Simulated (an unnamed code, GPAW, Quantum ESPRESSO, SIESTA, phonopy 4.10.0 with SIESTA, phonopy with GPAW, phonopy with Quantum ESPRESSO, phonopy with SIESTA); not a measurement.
# Pb (Lead): bases and programs for finite displacements, part 2 of 2

Aim: the phonons of Pb (Lead) from the forces of several programs and bases.

Quantum ESPRESSO 7.5; DFT LDA, plane waves, GBRV ultrasoft pseudopotentials (first level; the others are named where they enter).

So far, highest frequency (cm⁻¹): step 5 (from forces to phonons, Quantum ESPRESSO LDA (own cell)) 73; step 8 (from forces to phonons, GPAW LDA (own cell)) 72.8.

## Step 11: Forces on displaced supercells, SIESTA LDA DZP (own cell)

forces.py reads:

```python
import os
import numpy as np
from ase.io import read, write
from ase.units import Rydberg
from ase.calculators.siesta import Siesta
from ase.calculators.siesta.parameters import Species
from glob import glob

def calculator(label):
    return Siesta(label='siesta', directory=label, command='mpirun -n 4 siesta < PREFIX.fdf > PREFIX.out', xc='PW92', basis_set='DZP',
                  energy_shift=0.005 * Rydberg, mesh_cutoff=800 * Rydberg, spin='non-polarized', pseudo_path=os.path.abspath('pseudo'), symlink_pseudos=True,
                  species=[Species(symbol=e, basis_set='DZP', pseudopotential=e + '.psml') for e in ['Pb']],
                  fdf_arguments={'kgrid.MonkhorstPack': ['6 0 0 0.0', '0 6 0 0.0', '0 0 6 0.0'], 'SCF.DM.Tolerance': 1e-6, 'MaxSCFIterations': 200, 'SCF.MustConverge': True,
                                 'ElectronicTemperature': '0.1 eV', 'SCF.Mixer.Weight': 0.2, 'SCF.Mixer.History': 8, 'Diag.ParallelOverK': True,
                                 'Grid.CellSampling': ['0.5 0.5 0.0', '0.5 0.0 0.5', '0.0 0.5 0.5']})

forces = []
for name in sorted(glob('POSCAR-*')):
    atoms = read(name, format='vasp')
    atoms.calc = calculator(name.replace('POSCAR', 'disp'))
    forces.append(atoms.get_forces())
    print(name, 'energy', round(atoms.get_potential_energy(), 6), 'eV  largest force', round(float(abs(forces[-1]).max()), 5), 'eV/A', flush=True)
np.save('forces.npy', np.array(forces))
```

POSCAR reads:

```
Pb
 1.0000000000000000
     0.0000000000000000    2.4476845000000003    2.4476845000000003
     2.4476845000000003    0.0000000000000000    2.4476844999999998
     2.4476845000000003    2.4476844999999998    0.0000000000000000
 Pb 
   1
Direct
  0.0000000000000000  0.0000000000000000 -0.0000000000000000
```

displace.py reads:

```python
import phonopy
from phonopy.interface.calculator import read_crystal_structure, write_supercells_with_displacements

cell, info = read_crystal_structure('POSCAR', interface_mode='vasp')
ph = phonopy.Phonopy(cell, supercell_matrix=[2, 2, 2], primitive_matrix='P')
ph.generate_displacements(distance=0.02)
write_supercells_with_displacements('vasp', ph.supercell, ph.supercells_with_displacements)
ph.save('phonopy_disp.yaml')
print(len(ph.supercells_with_displacements), 'displaced supercells of', len(ph.supercell), 'atoms')
```

The run is started by

```sh
> python displace.py
> python forces.py
```

Hardware: 4 MPI ranks of Arm Neoverse V1, shared host.

Numbers from this step:

```yaml
net_force_left_over_by_displaced_cell: 4.00e-5 eV/Å
```

The largest force component is 0.030 eV/Å.

## Step 12: Force constants by phonopy, SIESTA LDA DZP (own cell)

phonons.py reads:

```python
import numpy as np
import phonopy

ph = phonopy.load('phonopy_disp.yaml', produce_fc=False, is_nac=False)
f = np.load('forces.npy')
ph.forces = f - f.mean(axis=1, keepdims=True)
ph.produce_force_constants()
ph.symmetrize_force_constants()
ph.run_mesh([2, 2, 2], is_gamma_center=True)
for q, w, x in zip(ph.mesh.qpoints, ph.mesh.weights, ph.mesh.frequencies):
    print('q', np.round(q, 4), 'weight', w, 'THz', np.round(x, 3))
ph.run_mesh([15, 15, 15], is_gamma_center=True)
ph.run_thermal_properties(temperatures=[100, 300], cutoff_frequency=0.05)
for t, F, S, C in zip(*ph.thermal_properties.thermal_properties):
    print(f'T {t:.0f} K  F {F:.3f} kJ/mol  S {S:.3f} J/K/mol  Cv {C:.3f} J/K/mol')
```

The run is started by

```sh
> python phonons.py
```

Numbers from this step:

```
mean frequency                                                     : 49 cm⁻¹
Debye temperature (second moment)                                  : 97 K
logarithmic mean frequency                                         : 45.2 cm⁻¹
lowest mode on the q mesh (acoustic ones at the zone centre apart) : 30.99 cm⁻¹
zero-point energy per atom                                         : 9.11 meV
heat capacity at 300 K                                             : 24.81 J/(mol atoms K)
vibrational entropy at 300 K                                       : 63.13 J/(mol atoms K)
```

Frequencies (cm⁻¹) at each irreducible wavevector; negative means imaginary. Frequencies by wavevector:

```csv
q (fractions),star,mode 1,mode 2,mode 3
0 0 0,1,0,0,0
-0.5 0 0,4,30.99,30.99,84.68
-0.5 -0.5 0,3,40.65,40.65,80.89
```

Phonopy, no LO-TO term. Phonon branches along the path, in cm⁻¹:

```csv
point,branch 1,branch 2,branch 3
Γ,0,0,0
halfway,32,32,59
X,41,41,81
halfway,40,47,79
U,37,59,73
jump to K,37,59,73
halfway,22,41,63
Γ,0,0,0
halfway,22,22,60
L,31,31,85
halfway,35,51,77
W,43,66,66
halfway,42,50,77
X,41,41,81
```

The highest mode goes from 73 cm⁻¹ in the first level to 85 cm⁻¹, in a cell 1.2 % larger, far more than the cell should explain.

## Step 13: Side by side: Quantum ESPRESSO LDA GBRV ultrasoft 40 (own cell) and SIESTA LDA DZP (own cell)

Modes are paired by rank here, not by symmetry.

Worked out from the results:

| Property | Result |
| --- | --- |
| root-mean-square difference | 8.27 cm⁻¹ |
| largest difference | 13.21 cm⁻¹ |
| root-mean-square difference on the path | 7.2 cm⁻¹ |
| largest difference on the path | 13.2 cm⁻¹ |

Mode numbers are those of the first run; the acoustic modes at Γ are left out. Frequencies side by side, by row:

```csv
q (reciprocal lattice),mode,Quantum ESPRESSO LDA GBRV ultrasoft 40 (own cell) (cm⁻¹),SIESTA LDA DZP (own cell) (cm⁻¹)
-0.5 0 0,1,33.66,30.99
-0.5 0 0,2,33.66,30.99
-0.5 0 0,3,73.01,84.68
-0.5 -0.5 0,1,34.11,40.65
-0.5 -0.5 0,2,34.11,40.65
-0.5 -0.5 0,3,67.68,80.89
```

Lines: Quantum ESPRESSO LDA GBRV ultrasoft 40 (own cell). Phonon branches along the path, in cm⁻¹:

```csv
point,branch 1,branch 2,branch 3
Γ,0,0,0
halfway,29,29,51
X,34,34,68
halfway,34,40,66
U,34,50,62
K,34,50,62
halfway,24,37,55
Γ,0,0,0
halfway,24,24,52
L,34,34,73
halfway,34,46,66
W,38,56,56
halfway,36,42,65
X,34,34,68
```

The same for SIESTA LDA DZP (own cell):

```csv
point,branch 1,branch 2,branch 3
Γ,0,0,0
X,41,41,81
U,37,59,73
K,37,59,73
Γ,0,0,0
L,31,31,85
W,43,66,66
X,41,41,81
```

Differences on the mesh leave out the acoustic modes at Γ and count each listed wavevector once.

The largest difference on the solved modes is 13.2 cm⁻¹, 18 % of the first level's highest frequency, between 68 and 81 cm⁻¹ as paired by rank. With one functional a miss of this size is no scatter between programs: it points to the atomic-orbital basis or the pseudopotentials of the second run.

## Step 14: All levels side by side

Results are set side by side.

No LO-TO term in any row. Ladder, by row:

```csv
level,volume (Å³/atom),highest (cm⁻¹),mean of the real modes (cm⁻¹),"deepest imaginary point, path included (cm⁻¹; 0: none)",zero-point energy (eV/cell),supercell
Quantum ESPRESSO LDA GBRV ultrasoft 40 (own cell),29,73,43.9,0,0.00816,2x2x2
GPAW LDA 600 (own cell),28.94,72.8,43.3,0,0.00805,2x2x2
SIESTA LDA DZP (own cell),29.33,84.7,49,0,0.00911,2x2x2
```

The highest mode spans 72.8 to 84.7 cm⁻¹ over the rows.

## Step 15: Results

| Item | Value |
| --- | --- |
| space group after relaxation | Fm-3m |
| lowest mode on the q mesh (acoustic ones at the zone centre apart) (first level) | 33.7 cm⁻¹ |
| zero-point energy per atom (first level) | 8.16 meV |
| heat capacity at 300 K (first level) | 24.8 J/(mol atoms K) |
| highest frequency, Quantum ESPRESSO LDA GBRV ultrasoft 40 (own cell) | 73 cm⁻¹ |
| highest frequency, GPAW LDA 600 (own cell) | 72.8 cm⁻¹ |
| highest frequency, SIESTA LDA DZP (own cell) | 84.7 cm⁻¹ |

Each in its own relaxed cell, GPAW LDA 600 misses Quantum ESPRESSO LDA GBRV ultrasoft 40 by 1.4 %, and SIESTA LDA DZP, the farthest, misses it by 11 % of its highest frequency (root mean square). With Quantum ESPRESSO LDA, Pb (Lead) is stable on the wavevectors solved, and its spectrum reaches 73 cm⁻¹. GPAW LDA 600 (own cell) and SIESTA LDA DZP (own cell) stand 12 % apart by the same measure. Where modes are paired by rank, a crossing of modes can hide larger changes than these shares show. These are harmonic frequencies at zero temperature: anharmonic shifts and linewidths and thermal expansion are left out. Spin-orbit coupling is left out, which can matter for the heavy elements here. In a metal the frequencies hang on the k mesh and the smearing, most of all near Kohn anomalies. The unnamed code's run uses PAW files made for PBE under another functional. The q mesh stands for a supercell only 6.9 Å across, so branches between the solved wavevectors are rough. The electrons are smeared by 0.1 eV in the forces, which acts like an electron temperature; in a metal or semimetal, modes can move by several per cent with it and with the k mesh.

[Host names and launcher messages were left out of these logs when they were recorded.]

[Logs are printed without paths, hosts, clocks, repeated set-up lines and the standing remarks that a program may print on its own settings, such as how far it seeks lower states.]

[Hosts, paths, dates, database ids (printed as entryN), source tags and the programs' standing remarks are cut or masked in the printed files.]
